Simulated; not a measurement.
Entries from a set of simulations; values are calculated unless marked as measured.

## CSO (R3m): the cell at rest

Symmetry: R3m, No. 160, trigonal system. Conventional cell: a = 6.501 Å, b = 6.501 Å, c = 5.971 Å, α = 90.00°, β = 90.00°, γ = 120.00°. Nearest to C lie 1 O at 1.17 Å and 1 S at 1.56 Å. Nearest to S lie 1 C at 1.56 Å. Nearest to O lie 1 C at 1.17 Å. Farther neighbours and most contacts between anions are not listed.

```xyz
3
Lattice="3.2503 1.8766 1.9905 -3.2503 1.8766 1.9905 0.0000 -3.7532 1.9905" Properties=species:S:1:pos:R:3 pbc="T T T"
C     0.0000    0.0000    4.7703
S     0.0000    0.0000    3.2081
O     0.0000    0.0000    5.9363
```

```yaml
method: DFT PBEsol, scalar-relativistic, plane waves, norm-conserving pseudopotentials
program: unnamed code
settings_of_one_run: cutoff 1142.88 eV, 6×6×6 k-mesh, fixed occupations
cost: 4 runs, 60 s in all on 4 threads of Arm Neoverse V1, shared host (the runs of this entry)
notes: Molecules or layers are held here by dispersion, which a functional without a dispersion term lacks, so the volume and the soft modes are poorly fixed (LDA binds such crystals far too tightly, GGAs too loosely).
space_group_after_relaxation_within_0p01_a: R3m
lattice_constant_a: 6.501 Å
lattice_constant_b: 6.501 Å
lattice_constant_c: 5.971 Å
volume_per_atom: 24.3 Å³
gap_on_the_k_mesh: 4.86 eV
```

The largest force component left is 0.24 meV/Å and the pressure is -0.002 GPa, within the tolerances set. The cell now holds 24.28 Å³/atom. The relaxation keeps the symmetry of its start, so it says nothing on stability against lower symmetry.

[Logs are printed without paths, hosts, clocks, repeated set-up lines and the standing remarks that a program may print on its own settings, such as how far it seeks lower states.]

[Hosts, paths, dates, database ids (printed as entryN), source tags and the programs' standing remarks are cut or masked in the printed files.]
